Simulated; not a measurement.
# Rh_Zn in ZnO (P6_3mc), charge −1, part 2 of 2

Aim: the structure, spin and electronic states of Rh_Zn in ZnO (P6_3mc) with charge −1. The model is a cell of 72 host atoms with 1 Zn taken out and 1 Rh put in.

Plane-wave PAW DFT, r2SCAN; relaxation and single points of a defect supercell at fixed charge in a uniform background.

So far: Set-up; Relaxation, r2SCAN.

## (2) Relaxation, r2SCAN (continued)

Level of this step: plane-wave PAW DFT, r2SCAN; relaxation of all atoms of a defect supercell at fixed charge in a uniform background; PAW set soft_1.

Relaxation path (22 of 23):

```
step  energy less that of the first step (eV)  largest force component (eV/Å)
   1                                   0.0000                          2.3545
   2                                  -1.1357                          1.3791
   3                                  -2.0096                          0.4752
   4                                  -2.2351                          0.8662
   5                                  -2.4952                          0.9139
   6                                  -2.7344                          0.6344
   7                                  -2.7538                          0.6884
   8                                  -2.8419                          0.2333
   9                                  -2.8430                          0.2178
  10                                  -2.8565                          0.1026
  11                                  -2.8348                          0.2351
  13                                  -2.8589                          0.2420
  14                                  -2.8616                          0.0475
  15                                  -2.8642                          0.1257
  16                                  -2.8716                          0.2464
  17                                  -2.8901                          0.2988
  18                                  -2.9054                          0.2110
  19                                  -2.8198                          0.3470
  20                                  -2.9050                          0.3639
  21                                  -2.9247                          0.0497
  22                                  -2.9264                          0.0222
  23                                  -2.9265                          0.0101
```

Relaxation steps 11, 13, 19, 20 were tried and not accepted.

The atoms that moved most (Å, from the sites as typed, ahead of the random displacement, the mean shift of all atoms taken out):

```
atom      dx      dy      dz  length
Rh38  -0.574   0.334  -0.526   0.847
 O43   0.129   0.376  -0.033   0.399
 O11  -0.256  -0.299  -0.036   0.395
 O35  -0.293   0.169  -0.018   0.338
 O40   0.003  -0.002   0.298   0.298
 O36   0.026  -0.015  -0.261   0.262
Zn34  -0.003   0.001  -0.251   0.251
 O19   0.174  -0.100   0.024   0.202
```

The largest force component ends at 0.0101 eV/Å, within the tolerance of 0.02 eV/Å. The energy fell by 2.93 eV, counted from the randomly displaced start.

Neighbours of Rh38 at the end:

```
atom  distance (Å)
 O43         2.039
 O11         2.040
 O35         2.197
Zn41         2.622
 Zn9         2.626
Zn14         2.835
Zn46         2.836
 O19         2.872
 O40         2.880
```

## (3) Levels and charges at this geometry

Defect states can disperse in a cell of this size, so the energy is taken again at a 2×2×2 shifted mesh, on the relaxed structure. This run also reports how far each state near the gap is spread.

The sampling is now a 2×2×2 shifted mesh.

Contents of qm1.point/input.yaml:

```yaml
crystal:
  checkpoint: "../qm1.relax.run"
  host: checkpoint
total_charge: -1
basis:
  ecutwfc: 500
  xc_grid: 2
hamiltonian:
  xc: r2scan
  pseudopotentials: { kind: paw, paw: { folder: soft_1 } }
kpoints:
  mp_grid: { grid: [2, 2, 2], shift: [0.5, 0.5, 0.5] }
scf:
  occupations: { method: fermi_dirac, width: 0.01 }
  max_iter: 100
output:
  forces: true
  eigenvalues: true
  charged_corrections:
    epsilon: [5.3, 5.3, 5.34]
    static_epsilon: [10.11, 10.11, 10.97]
    defect_position: [0.444444, 0.555556, 0.500209]
  eigenstates: { localisation: true }
  populations: true
  band_densities: [{ bands: [v1, v1] }, { bands: [c1, c1] }]
  write_density: true
  write_potential: true
  volumetric_format: npy
checkpoint:
  read: "../qm1.relax.run"
  write: "../qm1.point.run"
  compress: false
  write_wavefunctions: false
  write_every: 100000
```

Launch:

```
$ dft run input.yaml --threads 32 --pin off --max-ram 56524MiB --backend cuda --events-out ev --progress --plain --runs-dir out --max-vram 78GiB
```

Numbers of over 12 decimals in the logs are rounded to 6 here.

Output:

```text
crystal.checkpoint: the structure is that of <dir>, a `relax` run, at its step 23: its result, under r2scan at a charge of -1 e; 72 atoms read, 0 with a starting moment; crystal.structure_sha256 for t [...]
[...]
Crystal: 72 atoms, lattice volume = 850.248 Å³
Basis set: ecut = 500 eV, 21561 PW (Γ), exchange–correlation on 144×144×160 points (8 copies of the dense FFT grid, shifted against one another)
Bands: 399, of which v1, the nominal top of the filled ones, is band 327 counted from 1 (326 counted from 0)
[...]
SCF iter   2: F=—  HF=-143293.246319 eV  |F-HF|=—  |Δ(HF+E_count)|=   1.28e-3  Δρ=1.34e-3  dr2=1.47e-2  dr2_τ=2.76e-3  ethr=5.70e-6  ⟨swp⟩=2.8  Hψ=3195  notcnv=0
[...]
SCF iter   4: F=—  HF=-143293.244815 eV  |F-HF|=—  |Δ(HF+E_count)|=   1.97e-3  Δρ=1.32e-4  dr2=1.56e-4  dr2_τ=1.17e-5  ethr=2.04e-7  ⟨swp⟩=2.0  Hψ=2646  notcnv=0  defer=43
SCF iter   5: F=—  HF=-143293.242755 eV  |F-HF|=—  |Δ(HF+E_count)|=   2.06e-3  Δρ=4.15e-5  dr2=1.75e-5  dr2_τ=7.75e-7  ethr=2.39e-8  ⟨swp⟩=2.0  Hψ=2646  notcnv=0  defer=43
[...]
SCF 1 converged in 8 iterations: F = -143293.245506 eV  dr2 = 5.88e-8
[...]
SCF converged after 8 iterations
[...]
--- Löwdin populations: 72 sites ---
[...]
spilling = 0.009103 (of n_electrons = 654.000000)
--- Band densities, each state counted as filled ---
[...]
```

Run time: 4.1 s. Hardware: 1 × NVIDIA GB200 with 32 threads of Arm Neoverse V2, shared host; peak memory 2.1 GiB; 31 s of CPU time.

Under r2SCAN at a 2×2×2 shifted mesh the largest force component on this structure is 0.05 eV/Å.

From eigenstates.tsv, first k-point; energies on the run's zero. The participation number counts the atoms that a state is spread over, of 72; bands count from 0.

```
spin  band  energy (eV)  occupation  participation  largest share on  share
both   321        6.817        2.00           33.3               O40   0.11
both   322        6.875        2.00           34.5               O40   0.10
both   323        8.046        2.00            1.5              Rh38   0.82
both   324        8.404        2.00            2.0              Rh38   0.70
both   325        8.513        2.00            2.5              Rh38   0.62
both   326        8.630        2.00            2.0              Rh38   0.70
both   327        9.344        0.00            7.1              Rh38   0.36
both   328       10.035        0.00           21.2              Rh38   0.19
both   329       10.512        0.00           58.9               O35   0.03
both   330       10.793        0.00           60.6              Rh38   0.03
both   331       11.028        0.00           44.9              Rh38   0.09
```

Under r2SCAN at the first k-point of a 2×2×2 shifted mesh, the highest filled state is spread over 2 of 72 atoms, and the lowest empty one, 0.71 eV above it, is spread over 7 of 72 atoms.

## (4) Summary of results

| Property | Result |
| --- | --- |
| charge | −1 |
| total moment | none, the run has no spin polarisation |
| energy over the lowest state of this charge, uncorrected | 0.73 eV |
| energy gained in the first finished relaxation of this state as set up | 2.93 eV, from the randomly displaced start |
| largest displacement from the ideal sites | 0.85 Å |
| neighbours of Rh38 | O 2.04, O 2.04, O 2.20, Zn 2.62, Zn 2.63, Zn 2.84, Zn 2.84, O 2.87, O 2.88 Å |
| move of Rh38 off its site | 0.85 Å |
| highest filled state at the first k-point | spread over 2 of 72 atoms |
| lowest empty state at the first k-point | 0.71 eV above it, spread over 7 of 72 atoms |

At charge −1 the cell relaxes by 2.93 eV from its start (a figure that depends in part on that start) in its first finished relaxation; after the last one (r2SCAN) atoms stand up to 0.85 Å from the ideal sites; at the first k-point the highest filled state is spread over 2 of 72 atoms and the lowest empty one lies 0.71 eV above it. place-levels (r2SCAN) holds charge −1 at 2 μB (lowest) and 0 μB (0.76 eV over the lowest), and puts (0/−1) at 1.73 eV (with band filling) above the valence top, with a gap of 1.23 eV. Another run of this charge, with another spin or start, lies 0.73 eV lower under r2SCAN at a 2×2×2 shifted mesh, so this is not the ground state. The energy fell by 2.927 eV from the randomly displaced start; against the sites as typed, Rh38 ends farthest off, by 0.85 Å, once the mean shift is taken out. Rh38 ends 0.84 Å from where it was put, so the defect's name tells the start alone. Limits: r2SCAN makes the gap too small and tends to spread out bound carriers; spin–orbit coupling, which can matter with heavy atoms, is left out.

[Logs are printed without paths, hosts, clocks, repeated set-up lines and the standing remarks that a program may print on its own settings, such as how far it seeks lower states.]

[Hosts, paths, dates, database ids (printed as entryN), source tags and the programs' standing remarks are cut or masked in the printed files.]

[A defect's name tells the site on which it was built; relaxed atoms can leave that site.]

[For some hosts the program warned that the k-mesh of the response run may be too coarse for force constants and the static dielectric constant; such warnings are not shown here.]
